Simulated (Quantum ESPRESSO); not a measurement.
**E(M) of NdSb**

The structure is tetragonal, space group P4/mmm (No. 123). Conventional cell: a = 3.806 Å, b = 3.806 Å, c = 3.123 Å, α = 90.00°, β = 90.00°, γ = 90.00°. Nd has 8 Sb at 3.11 Å and 2 Nd at 3.12 Å nearest. Nearest to Sb lie 8 Nd at 3.11 Å and 2 Sb at 3.12 Å. Farther neighbours are not listed.

- method: PBE; plane waves with SSSP 1.3 efficiency PBE potentials, no spin-orbit coupling (and 1 further level or step)
- program: Quantum ESPRESSO 7.5
- settings of one run: SSSP 1.3 efficiency PBE, cutoff 680.28 eV, 10×10×10 k-mesh, 23 bands, fermi-dirac occupations, smearing width 0.136 eV, collinear spin, SCF threshold 4.00e-9, starting moments 3 0 μB
- cost: 11 runs, 55 min in all on 2 MPI ranks of Arm Neoverse V2, shared host (the runs of this entry)
- notes: The run is spin-polarised, with a total moment of 3.58 μB a cell (absolute 3.75). Known weakness: open f shell state may not be lowest. The cell holds one seeded atom, so opposed orders, which may lie lower, cannot form in it. Open 4f shells have many stationary orbital fillings, so the state need not be the lowest, and spin-only moments miss the orbital part. Without a U the 4f states are treated as itinerant, which they seldom are.
- moment of the free run: 3.58 μB a cell
- energy at zero total moment: 1154 meV a cell over the lowest
- ΔE/ΔM² from the lowest point to 4.83 and to 3.02 μB: 382 and 289 meV/μB²

At zero total moment the site moments vanish, so the 1154 meV a cell is the energy of forming them. The points show one minimum alone.

[Hosts, paths, dates, database ids (printed as entryN), source tags and the programs' standing remarks are cut or masked in the printed files.]

[Where a cell is said to come from a database of computed structures, the database is the Materials Project.]
